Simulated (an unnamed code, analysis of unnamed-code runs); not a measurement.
**V_Ti in K2TiF6 (P-3m1), charge −1**

How does the lattice of K2TiF6 (P-3m1) respond to V_Ti at charge −1, and which states lie at the filling edge? The model is a cell of 54 host atoms with 1 Ti taken out.

Program: the unnamed code. Level of theory: plane-wave PAW DFT, r2SCAN; relaxation and single points of a defect supercell at fixed charge in a uniform background. Results are calculated unless marked as measured.

## (1) Set-up

The cell holds 53 atoms: 12 K, 5 Ti and 36 F. Cell: a = 9.876 Å, b = 9.876 Å, c = 9.207 Å, α = 90.0°, β = 90.0°, γ = 120.0°. It derives from K2TiF6 (space group P-3m1). Nearest the centre at fractional (0.333, 0.667, 0.500): F48 at 1.87 Å, F14 at 1.87 Å, F46 at 1.87 Å, F16 at 1.87 Å, F52 at 1.87 Å, F11 at 1.87 Å, K32 at 3.57 Å, K1 at 3.57 Å. The cell carries charge −1.

As a file:

```xyz
53
Lattice="8.5531 4.9381 0.0000 -8.5531 4.9381 0.0000 0.0000 0.0000 9.2071" Properties=species:S:1:pos:R:3 pbc="T T T"
K    -5.7020    3.2921    3.2239
K     0.0000    3.2921    3.2239
K     5.7020    3.2921    3.2239
K    -2.8510    1.6460    1.3797
K     2.8510    1.6460    1.3797
K     0.0000    6.5842    1.3797
Ti    0.0000    0.0000    0.0000
Ti   -2.8510    4.9381    0.0000
Ti    2.8510    4.9381    0.0000
F     1.3483    0.7784    3.5605
F    -1.5027    5.7166    3.5605
F     4.1993    5.7166    3.5605
F    -1.3483    0.7784    3.5605
F    -4.1993    5.7166    3.5605
F     1.5027    5.7166    3.5605
F    -2.8510    3.3812    3.5605
F     2.8510    3.3812    3.5605
F     0.0000    8.3193    3.5605
F     0.0000    1.5569    1.0431
F    -2.8510    6.4950    1.0431
F     2.8510    6.4950    1.0431
F    -4.1993    4.1597    1.0431
F     1.5027    4.1597    1.0431
F     7.2048    4.1597    1.0431
F    -7.2048    4.1597    1.0431
F    -1.5027    4.1597    1.0431
F     4.1993    4.1597    1.0431
K    -5.7020    3.2921    7.8275
K     0.0000    3.2921    7.8275
K     5.7020    3.2921    7.8275
K    -2.8510    1.6460    5.9832
K     2.8510    1.6460    5.9832
K     0.0000    6.5842    5.9832
Ti    0.0000    0.0000    4.6036
Ti    2.8510    4.9381    4.6036
F     1.3483    0.7784    8.1640
F    -1.5027    5.7166    8.1640
F     4.1993    5.7166    8.1640
F    -1.3483    0.7784    8.1640
F    -4.1993    5.7166    8.1640
F     1.5027    5.7166    8.1640
F    -2.8510    3.3812    8.1640
F     2.8510    3.3812    8.1640
F     0.0000    8.3193    8.1640
F     0.0000    1.5569    5.6467
F    -2.8510    6.4950    5.6467
F     2.8510    6.4950    5.6467
F    -4.1993    4.1597    5.6467
F     1.5027    4.1597    5.6467
F     7.2048    4.1597    5.6467
F    -7.2048    4.1597    5.6467
F    -1.5027    4.1597    5.6467
F     4.1993    4.1597    5.6467
```

Known beforehand: the electronic dielectric constant, (2.35, 2.35, 2.30), and the static one, (9.48, 9.48, 10.72), from a response run on this crystal (DFPT, PBEsol) at that run's own cell.

The cell's shortest repeat is 9.2 Å.

Spin is on, and the cell's moment is fixed at 3 μB.

## (2) Relaxation, r2SCAN

Each atom starts 0.05 Å or so off its site in a random direction: a symmetric start keeps its symmetry, and would miss off-centre moves and Jahn–Teller distortions. Forces are taken at the zone centre alone. The cell holds 1 electron more than the neutral one, with a uniform background that keeps it neutral on the whole. The moment is locked at 3 μB to get this spin state; other moments, where tried, are runs of their own.

Input file qm1_M3.relax_smeared/input.yaml:

```yaml
crystal:
  lattice:
    - [8.55307385, 4.93811949, 0.0]
    - [-8.55307385, 4.93811949, 0.0]
    - [0.0, 0.0, 4.60356308]
  atoms:
    - { symbol: K, position: [0.0, 0.66666667, 0.70030452] }
    - { symbol: K, position: [0.33333333, 0.33333333, 0.70030452] }
    - { symbol: K, position: [0.66666667, 0.0, 0.70030452] }
    - { symbol: K, position: [0.0, 0.33333333, 0.29969548] }
    - { symbol: K, position: [0.33333333, 0.0, 0.29969548] }
    - { symbol: K, position: [0.66666667, 0.66666667, 0.29969548] }
    - { symbol: Ti, position: [0.0, 0.0, 0.0] }
    - { symbol: Ti, position: [0.33333333, 0.66666667, 0.0] }
    - { symbol: Ti, position: [0.66666667, 0.33333333, 0.0] }
    - { symbol: F, position: [0.15764019, 0.0, 0.77341388] }
    - { symbol: F, position: [0.49097353, 0.66666667, 0.77341388] }
    - { symbol: F, position: [0.82430686, 0.33333333, 0.77341388] }
    - { symbol: F, position: [0.0, 0.15764019, 0.77341388] }
    - { symbol: F, position: [0.33333333, 0.82430686, 0.77341388] }
    - { symbol: F, position: [0.66666667, 0.49097353, 0.77341388] }
    - { symbol: F, position: [0.17569314, 0.50902647, 0.77341388] }
    - { symbol: F, position: [0.50902647, 0.17569314, 0.77341388] }
    - { symbol: F, position: [0.84235981, 0.84235981, 0.77341388] }
    - { symbol: F, position: [0.15764019, 0.15764019, 0.22658612] }
    - { symbol: F, position: [0.49097353, 0.82430686, 0.22658612] }
    - { symbol: F, position: [0.82430686, 0.49097353, 0.22658612] }
    - { symbol: F, position: [0.17569314, 0.66666667, 0.22658612] }
    - { symbol: F, position: [0.50902647, 0.33333333, 0.22658612] }
    - { symbol: F, position: [0.84235981, 0.0, 0.22658612] }
    - { symbol: F, position: [0.0, 0.84235981, 0.22658612] }
    - { symbol: F, position: [0.33333333, 0.50902647, 0.22658612] }
    - { symbol: F, position: [0.66666667, 0.17569314, 0.22658612] }
  supercell: [1, 1, 2]
  defects: [{ vacancy: 34 }]
total_charge: -1
basis:
  ecutwfc: 500
  xc_grid: 2
hamiltonian:
  xc: r2scan
  pseudopotentials: { kind: paw, paw: { folder: soft_1 } }
kpoints:
  mp_grid: { grid: [1, 1, 1] }
magnetization:
  spin_polarized: true
  initial_magnetization: 3
  spin_locking: { lock_magnetization: hard }
scf:
  occupations: { method: fermi_dirac, width: 0.01 }
  max_iter: 100
output:
  forces: true
  charged_corrections: { epsilon: [2.35, 2.35, 2.3], static_epsilon: [9.48, 9.48, 10.72] }
relax:
  f_tol: 0.01
  max_steps: 80
  random_displacement: { amplitude: 0.05, seed: 1940 }
checkpoint:
  write: "../qm1_M3.relax_smeared.run"
  compress: false
  write_wavefunctions: true
  write_every: 100000
```

Launch:

```sh
dft run input.yaml --threads 4 --pin off --max-ram 11304MiB --backend cpu --events-out ev --progress --plain --runs-dir out
```

Numbers of over 12 decimals in the logs are rounded to 6 here.

The log of the run:

```text
[... repeated set-up lines and file paths are left out, and long positions are rounded to six places ...]
Warning: This run holds its total moment fixed (magnetization.spin_locking.lock_magnetization: hard) and mixes its density by anderson or broyden (scf.mixing.algorithm, typed or taken by auto). [...]
Engine: dft, aarch64-unknown-linux-gnu
Pseudopotentials: kind: paw
Pseudopotential: K, paw, valence charge 9, recommended cutoff 500 eV (meta_gga), soft_1/K.paw
Pseudopotential: Ti, paw, valence charge 12, recommended cutoff 500 eV (meta_gga), soft_1/Ti.paw
Pseudopotential: F, paw, valence charge 7, recommended cutoff 500 eV (meta_gga), soft_1/F.paw
Functional definition: r2SCAN
  parameter k0 = 0.174
  parameter k1 = 0.065
  parameter a1 = 4.9479
  exchange = r2scan_x(k0 = k0, k1 = k1, a1 = a1)
  correlation = r2scan_c
Crystal: 53 atoms, lattice volume = 777.746 Å³
Basis set: ecut = 500 eV, 19761 PW (Γ), exchange–correlation on 150×150×144 points (8 copies of the dense FFT grid, shifted against one another)
Bands: 265, of which v1, the nominal top of the filled ones, is band 211 counted from 1 (210 counted from 0)
Symmetry: 1 space group operations
k-points: 1
Non-local potential: K, projectors of the file, l = 0: 3, l = 1: 2, l = 2: 2
Non-local potential: Ti, projectors of the file, l = 0: 3, l = 1: 2, l = 2: 3, l = 3: 1
Non-local potential: F, projectors of the file, l = 0: 2, l = 1: 2, l = 2: 1
PAW form: soft (Blöchl's): semilocal exchange-correlation on the pseudo side does not see the compensation charge
PAW frozen core: K, regenerated for the run's functional (the file was generated under x = pbe(κ = 0.804, μ = 0.219515), c = pbe(β = 0.066725))
PAW frozen core: Ti, regenerated for the run's functional (the file was generated under x = pbe(κ = 0.804, μ = 0.219515), c = pbe(β = 0.066725))
PAW frozen core: F, regenerated for the run's functional (the file was generated under x = pbe(κ = 0.804, μ = 0.219515), c = pbe(β = 0.066725))
PAW one-centre angular grid: K, 302 points (default); XC on 160 Gauss nodes
PAW one-centre angular grid: Ti, 590 points (default); XC on 160 Gauss nodes
PAW one-centre angular grid: F, 302 points (default); XC on 160 Gauss nodes
Initial density: superposition of atomic densities (chi_scale 0.1, normalization cell, long waves kept (reshape's long-wave potential 0.43 eV rms))
Starting moments: Σ|m| = 3 μB on 53 of 53 sites
Initial wavefunctions: pseudopotential atomic-orbital guess
Functional: x = r2scan, c = r2scan; τ floored in thin density (d = 2e-4 eV/Å³)
SCF iter   1: F=—  HF=-60259.696838 eV  |F-HF|=—  |Δ(HF+E_count)|=         —  Δρ=6.40e-2 (↑5.50e-2 ↓6.40e-2)  dr2=1.02e2  dr2_τ=6.20e-1  dr2_m=1.61e0  M=3.000 μB ∫|m|=3.149 μB  β_m=1.00  ethr=3.10e-3  ⟨swp⟩=6.0  Hψ=2030  notcnv=0  defer=50
preconditioner: auto → Resta (q_TF=auto, 2.463 Å⁻¹)  ε∞=4.8  [insulator: Δε(μ)=0.060 eV  Ē_g=11.752 eV  σ=0.010 eV  W_gap=0.90  n_scr=198 (ndim 8)  ℏωp=22.9 eV  f_vac=0.001  D(μ)=10.22/eV (n_scr^D=46)  ε∞_Penn≈4.8]
spin=Collinear: Resta preconditioning applied to the charge; magnetization (m = ρ↑ − ρ↓) channel mixes plain (no charge-response kernel on spin).
SCF iter   2: F=—  HF=-60234.276720 eV  |F-HF|=—  |Δ(HF+E_count)|=    2.54e1  Δρ=2.75e-2 (↑2.51e-2 ↓2.75e-2)  dr2=3.04e1  dr2_τ=3.08e-1  dr2_m=9.71e-2  M=3.000 μB ∫|m|=3.236 μB  β_m=1.00  ethr=3.10e-3  ⟨swp⟩=3.0  Hψ=999  notcnv=0  defer=88  κ⁻¹=1.0e0(r=1)
SCF iter   3: F=—  HF=-60235.606956 eV  |F-HF|=—  |Δ(HF+E_count)|=    1.33e0  Δρ=1.64e-2 (↑1.37e-2 ↓1.64e-2)  dr2=9.64e0  dr2_τ=3.47e-2  dr2_m=8.46e-2  M=3.000 μB ∫|m|=3.255 μB  β_m=1.00  ethr=3.10e-3  ⟨swp⟩=2.0  Hψ=922  notcnv=0  defer=88  κ⁻¹=3.4e-2(r=2)
SCF iter   4: F=—  HF=-60242.281930 eV  |F-HF|=—  |Δ(HF+E_count)|=    6.67e0  Δρ=1.14e-2 (↑1.07e-2 ↓1.14e-2)  dr2=5.41e0  dr2_τ=2.56e-2  dr2_m=1.78e-2  M=3.000 μB ∫|m|=3.264 μB  β_m=1.00  ethr=2.29e-3  ⟨swp⟩=2.0  Hψ=630  notcnv=0  defer=88  κ⁻¹=1.3e-2(r=3)
SCF iter   5: F=—  HF=-60243.903259 eV  |F-HF|=—  |Δ(HF+E_count)|=    1.62e0  Δρ=6.39e-3 (↑6.39e-3 ↓6.13e-3)  dr2=1.92e0  dr2_τ=1.39e-2  dr2_m=5.64e-2  M=3.000 μB ∫|m|=3.258 μB  β_m=1.00  ethr=1.29e-3  ⟨swp⟩=3.0  Hψ=1231  notcnv=0  defer=88  κ⁻¹=3.4e-3(r=4)
SCF iter   6: F=—  HF=-60243.509419 eV  |F-HF|=—  |Δ(HF+E_count)|=   3.94e-1  Δρ=4.27e-3 (↑4.27e-3 ↓4.25e-3)  dr2=8.86e-1  dr2_τ=8.13e-3  dr2_m=1.05e-2  M=3.000 μB ∫|m|=3.242 μB  β_m=1.00  ethr=4.55e-4  ⟨swp⟩=2.0  Hψ=925  notcnv=0  defer=88  κ⁻¹=2.8e-3(r=5)
SCF iter   7: F=—  HF=-60243.723855 eV  |F-HF|=—  |Δ(HF+E_count)|=         —  Δρ=1.46e-2 (↑3.04e-3 ↓1.46e-2)  dr2=8.36e-1  dr2_τ=9.19e-3  dr2_m=3.12e-1  M=3.000 μB ∫|m|=3.254 μB  β_m=1.00  ethr=2.10e-4  ⟨swp⟩=2.0  Hψ=580  notcnv=0  defer=88  κ⁻¹=2.8e-3(r=5)
SCF iter   8: F=—  HF=-60243.828544 eV  |F-HF|=—  |Δ(HF+E_count)|=   1.05e-1  Δρ=3.32e-3 (↑2.94e-3 ↓3.32e-3)  dr2=2.33e-1  dr2_τ=2.90e-3  dr2_m=1.82e-2  M=3.000 μB ∫|m|=3.240 μB  β_m=1.00  ethr=1.19e-5  ⟨swp⟩=4.5  Hψ=1036  notcnv=0  defer=88  κ⁻¹=2.8e-3(r=5)
SCF iter   9: F=—  HF=-60243.810463 eV  |F-HF|=—  |Δ(HF+E_count)|=   1.81e-2  Δρ=2.34e-3 (↑1.66e-3 ↓2.34e-3)  dr2=1.09e-1  dr2_τ=1.08e-3  dr2_m=3.58e-3  M=3.000 μB ∫|m|=3.242 μB  β_m=1.00  ethr=1.19e-5  ⟨swp⟩=3.0  Hψ=1061  notcnv=0  defer=88  κ⁻¹=5.4e-4(r=6)
SCF iter  10: F=—  HF=-60243.818434 eV  |F-HF|=—  |Δ(HF+E_count)|=   7.97e-3  Δρ=1.57e-3 (↑1.19e-3 ↓1.57e-3)  dr2=3.99e-2  dr2_τ=4.58e-4  dr2_m=1.29e-3  M=3.000 μB ∫|m|=3.235 μB  β_m=1.00  ethr=1.19e-5  ⟨swp⟩=3.0  Hψ=916  notcnv=0  defer=88  κ⁻¹=1.7e-4(r=7)
SCF iter  11: F=—  HF=-60243.827321 eV  |F-HF|=—  |Δ(HF+E_count)|=   8.89e-3  Δρ=1.39e-3 (↑7.77e-4 ↓1.39e-3)  dr2=1.60e-2  dr2_τ=2.03e-4  dr2_m=1.54e-3  M=3.000 μB ∫|m|=3.233 μB  β_m=1.00  ethr=9.49e-6  ⟨swp⟩=2.5  Hψ=849  notcnv=0  defer=88  κ⁻¹=3.8e-5(r=8)
SCF iter  12: F=—  HF=-60243.831629 eV  |F-HF|=—  |Δ(HF+E_count)|=   4.31e-3  Δρ=1.22e-3 (↑6.98e-4 ↓1.22e-3)  dr2=1.35e-2  dr2_τ=1.27e-4  dr2_m=7.53e-4  M=3.000 μB ∫|m|=3.233 μB  β_m=1.00  ethr=3.80e-6  ⟨swp⟩=2.0  Hψ=888  notcnv=0  defer=88  κ⁻¹=3.3e-5(r=8)
SCF iter  13: F=—  HF=-60243.838758 eV  |F-HF|=—  |Δ(HF+E_count)|=         —  Δρ=7.91e-4 (↑5.56e-4 ↓7.91e-4)  dr2=5.55e-3  dr2_τ=6.72e-5  dr2_m=1.64e-4  M=3.000 μB ∫|m|=3.233 μB  β_m=1.00  ethr=3.20e-6  ⟨swp⟩=2.5  Hψ=849  notcnv=0  defer=88
Mixer restart at iter 13: flushing history
SCF iter  14: F=—  HF=-60243.839683 eV  |F-HF|=—  |Δ(HF+E_count)|=         —  Δρ=7.23e-4 (↑4.59e-4 ↓7.23e-4)  dr2=4.09e-3  dr2_τ=4.16e-5  dr2_m=1.54e-4  M=3.000 μB ∫|m|=3.233 μB  β_m=1.00  ethr=1.32e-6  ⟨swp⟩=2.0  Hψ=722  notcnv=0  defer=88
Mixer restart at iter 14: flushing history
[...]
SCF iter   3: F=—  HF=-60246.135359 eV  |F-HF|=—  |Δ(HF+E_count)|=   1.18e-4  Δρ=1.14e-4 (↑1.14e-4 ↓1.11e-4)  dr2=2.71e-4  dr2_τ=5.34e-6  dr2_m=2.78e-7  M=3.000 μB ∫|m|=3.284 μB  β_m=1.00  ethr=1.87e-7  ⟨swp⟩=2.0  Hψ=807  notcnv=0  defer=90  κ⁻¹=2.5e-2(r=2)
SCF iter   4: F=—  HF=-60246.135320 eV  |F-HF|=—  |Δ(HF+E_count)|=   3.93e-5  Δρ=3.74e-5 (↑3.74e-5 ↓3.53e-5)  dr2=2.54e-5  dr2_τ=5.32e-7  dr2_m=3.97e-7  M=3.000 μB ∫|m|=3.284 μB  β_m=1.00  ethr=6.44e-8  ⟨swp⟩=2.0  Hψ=820  notcnv=0  defer=90  κ⁻¹=1.0e-3(r=3)
SCF iter   5: F=—  HF=-60246.135324 eV  |F-HF|=—  |Δ(HF+E_count)|=   3.39e-6  Δρ=1.96e-5 (↑1.92e-5 ↓1.96e-5)  dr2=8.85e-6  dr2_τ=1.43e-7  dr2_m=5.63e-8  M=3.000 μB ∫|m|=3.284 μB  β_m=1.00  ethr=6.04e-9  ⟨swp⟩=2.0  Hψ=822  notcnv=0  defer=90  κ⁻¹=2.8e-4(r=4)
SCF iter   6: F=—  HF=-60246.135324 eV  |F-HF|=—  |Δ(HF+E_count)|=   9.45e-7  Δρ=7.73e-6 (↑7.73e-6 ↓6.84e-6)  dr2=1.80e-6  dr2_τ=2.85e-8  dr2_m=1.08e-8  M=3.000 μB ∫|m|=3.284 μB  β_m=1.00  ethr=2.10e-9  ⟨swp⟩=2.0  Hψ=923  notcnv=0  defer=90  κ⁻¹=6.4e-5(r=5)
SCF iter   7: F=—  HF=-60246.135325 eV  |F-HF|=—  |Δ(HF+E_count)|=   2.16e-7  Δρ=5.08e-6 (↑4.95e-6 ↓5.08e-6)  dr2=4.97e-7  dr2_τ=1.29e-8  dr2_m=1.36e-9  M=3.000 μB ∫|m|=3.284 μB  β_m=1.00  ethr=4.28e-10  ⟨swp⟩=2.0  Hψ=945  notcnv=0  defer=90  κ⁻¹=1.6e-5(r=6)
SCF iter   8: F=—  HF=-60246.135325 eV  |F-HF|=—  |Δ(HF+E_count)|=   9.22e-8  Δρ=2.66e-6 (↑2.53e-6 ↓2.66e-6)  dr2=1.26e-7  dr2_τ=3.51e-9  dr2_m=3.14e-9  M=3.000 μB ∫|m|=3.284 μB  β_m=1.00  ethr=1.18e-10  ⟨swp⟩=2.0  Hψ=836  notcnv=0  defer=90  κ⁻¹=5.2e-6(r=7)
SCF iter   9: F=-60246.135325 eV  HF=-60246.135325 eV  |F-HF|=6.74e-8  |Δ(HF+E_count)|=   3.78e-8  Δρ=1.73e-6 (↑1.56e-6 ↓1.73e-6)  dr2=9.70e-8  dr2_τ=1.04e-9  dr2_m=1.01e-9  M=3.000 μB ∫|m|=3.284 μB  ethr=2.38e-11  ⟨swp⟩=3.0  Hψ=1257  notcnv=0
SCF 11 converged in 9 iterations: F = -60246.135325 eV  dr2 = 9.70e-8
relax step  11: F+E_penalty+E_count = -60246.13532478 eV  Δ(F+E_penalty+E_count) = -2.968e-4 eV  max|allowed force component| = 2.899e-3 eV/Å  Δτ_max = 0.0066 Å  (9 SCF iters, accepted)
NSCF: frozen V_eff on 1 k-points
the band table was solved once a step of the walk had ended and its energy, with any forces and stress, was formed, with the checks that follow a solve (2123 applications of the Hamiltonian). They found nothing against the state; [...]
iter 1 solved again at ethr=7.14e-12 eV; its pass at ethr=3.10e-3 eV (dr2=3.00e-8 eV) is discarded
SCF iter   1: F=—  HF=-60246.135325 eV  |F-HF|=—  |Δ(HF+E_count)|=         —  Δρ=1.24e-6 (↑1.11e-6 ↓1.24e-6)  dr2=3.58e-8  dr2_τ=5.50e-10  dr2_m=8.37e-10  M=3.000 μB ∫|m|=3.284 μB  β_m=1.00  ethr=7.14e-12  ⟨swp⟩=2.0  Hψ=1746  notcnv=0
SCF iter   2: F=-60246.135325 eV  HF=-60246.135325 eV  |F-HF|=3.99e-8  |Δ(HF+E_count)|=   1.82e-8  Δρ=1.30e-6 (↑1.18e-6 ↓1.30e-6)  dr2=5.96e-8  dr2_τ=5.07e-10  dr2_m=3.30e-10  M=3.000 μB ∫|m|=3.284 μB  ethr=7.14e-12  ⟨swp⟩=1.0  Hψ=1461  notcnv=0
SCF 12 converged in 2 iterations: F = -60246.135325 eV  dr2 = 5.96e-8
NSCF: frozen V_eff on 1 k-points
the band table was solved once a step of the walk had ended and its energy, with any forces and stress, was formed, with the checks that follow a solve (1643 applications of the Hamiltonian). They found nothing against the state; [...]
SCF converged after 2 iterations
Stability not checked: this state was not tested for a lower state beside it, because the mixer in use, unlike msr1, does not test its closes by its own steps (another_mixer; see scf.mixing.algorithm and scf.lower_state_search)
Magnetization: 3.0000 μB (212.0000 up, 209.0000 down)
Absolute magnetization: 3.2911 μB (∫|ρ↑−ρ↓|, with the PAW one-centre terms)
Spin contamination: 0.0148 ħ² per cell (⟨S²⟩ above its minimum at these occupations)
Per-site moments (μB) at R_I (Å): [(-0.00156805, 1.068608), (-0.00182721, 1.041391), (0.00162972, 1.080299), [... 50 left out ...]
Free energy (F): -60246.135325 eV
Harris-Foulkes:  -60246.135325 eV  (|F-HF|=3.99e-8)
Internal energy: -60246.135325 eV  (E = F + TS)
E sigma→0 (E₀):  -60246.135325 eV
Fermi energy:    2.842409 (↑ 3.724568, ↓ 2.842409) eV
--- Per-component energies (eV) ---
  E_band       = -4269.537490
  E_kinetic    = 11612.381978
  E_local      = -35911.949640  (includes V_loc(G=0)·N_el)
  E_nonlocal   = 3546.002458
  E_hartree    = 13513.452838
  E_xc         = -4941.161991
  E_vxc        = -7115.954075  (∫ρ·V_xc dr)
  E_paw        = -22155.605897  (= ΣΔE_a)
  E_vpaw       = -3916.148523  (= ΣTr[D̂ρ^β])
  E_aug_tail   = 0.010243  (compensation charges beyond the density's cutoff)
  E_vtau       = 489.219390  (kinetic-family band-sum trace: ∫τ·v_τ [+ j·A + Jᵃ·Aᵃ] dr)
  E_ewald      = -25904.513708
  E_core_change = -4.751606  (= ΣΔE_core)
  E_smearing   = -0.000000  (= −TS)
  E_closure    = 0.000000  (closes the sum)
  E_deformation_potential = -12.822391  (in the stress; not in F)
  Σ components = -60246.135325   (vs F -60246.135325, Δ=0.00e0)
--- Forces (eV/Å), atoms counted from 1 ---
  atom   1  K      0.00137097     0.00157613     0.00129301
  atom   2  K     -0.00075832     0.00261190     0.00205540
  atom   3  K      0.00116244     0.00000237     0.00041900
  [... 7 atoms left out ...]
  atom  11  F     -0.00061135    -0.00033845    -0.00052174
  [... 2 atoms left out ...]
  atom  14  F     -0.00022835     0.00051930    -0.00031831
  [... 1 atom left out ...]
  atom  16  F     -0.00024810    -0.00159070    -0.00181783
  [... 15 atoms left out ...]
  atom  32  K      0.00106087    -0.00175814    -0.00171771
  [... 13 atoms left out ...]
  atom  46  F      0.00103079     0.00149743     0.00057030
  [... 1 atom left out ...]
  atom  48  F     -0.00154560    -0.00007408     0.00049144
  [... 3 atoms left out ...]
  atom  52  F      0.00060865    -0.00079928    -0.00048571
  [... 1 atom left out ...]
  max |Σ_I F_I| component: 1.12e-3 eV/Å
--- Charged-cell corrections in eV (Makov–Payne, q = -1.000 e, ε = [9.480, 9.480, 10.720]) ---
  F (periodic)     = -60246.135325  (uncorrected; the corrections below are reported, never added to it)
  E_corr1          = +0.226522  (monopole, q²α_M/2ε̄L, of the cell on which ε is isotropic)
  F Makov-Payne    = -60245.908803  (F + E_corr1; no measured alignment; for a localised charge, not one spread in a band: unchecked)
  no potential alignment in this run, which stands beside a crystal: run the host's input off dft write-host-input, and read the two finished runs by dft place-levels (neither reads a slab, a wire or a sheet, whose cell leaves a vacuum)
--- Band table (eV) ---
  k-point 0 ↑: bands = ["-56.7442", "-56.7200", "-56.7080", "-56.6464", [... 257 left out ...] "13.3025", "13.3230", "13.3664", "13.5121"]
  k-point 0 ↓: bands = ["-56.7443", "-56.7200", "-56.7081", "-56.6464", [... 257 left out ...] "13.3407", "13.3439", "13.3847", "13.5186"]
--- Relaxed structure (11 steps of the walk, 11 accepted, 0 SCFs on fresh bases) ---
  F+E_penalty+E_count = -60246.13532478 eV   max|allowed force component| = 2.899e-3 eV/Å
  atoms:
    - { symbol: K, position: [0.004390, 0.671196, 0.344975] }
    - { symbol: K, position: [0.339220, 0.324843, 0.351587] }
    - { symbol: K, position: [0.595599, -0.075498, 0.392428] }
    [... 7 atoms left out ...]
    - { symbol: F, position: [0.456941, 0.618115, 0.352062] }
    [... 2 atoms left out ...]
    - { symbol: F, position: [0.297518, 0.836848, 0.420132] }
    [... 1 atom left out ...]
    - { symbol: F, position: [0.222578, 0.505174, 0.359413] }
    [... 15 atoms left out ...]
    - { symbol: K, position: [0.328643, -0.004790, 0.654292] }
    [... 13 atoms left out ...]
    - { symbol: F, position: [0.494583, 0.777727, 0.640297] }
    [... 1 atom left out ...]
    - { symbol: F, position: [0.162744, 0.702039, 0.579151] }
    [... 3 atoms left out ...]
    - { symbol: F, position: [0.381437, 0.543429, 0.647875] }
    [... 1 atom left out ...]
```

It took 5.8 min on 4 threads of Arm Neoverse V1, shared host; peak memory 2.1 GiB; 23 min of CPU time.

(Continued in part 2 of 2.)

[Logs are printed without paths, hosts, clocks, repeated set-up lines and the standing remarks that a program may print on its own settings, such as how far it seeks lower states.]

[Hosts, paths, dates, database ids (printed as entryN), source tags and the programs' standing remarks are cut or masked in the printed files.]

[A defect's name tells the site on which it was built; relaxed atoms can leave that site.]

[For some hosts the program warned that the k-mesh of the response run may be too coarse for force constants and the static dielectric constant; such warnings are not shown here.]
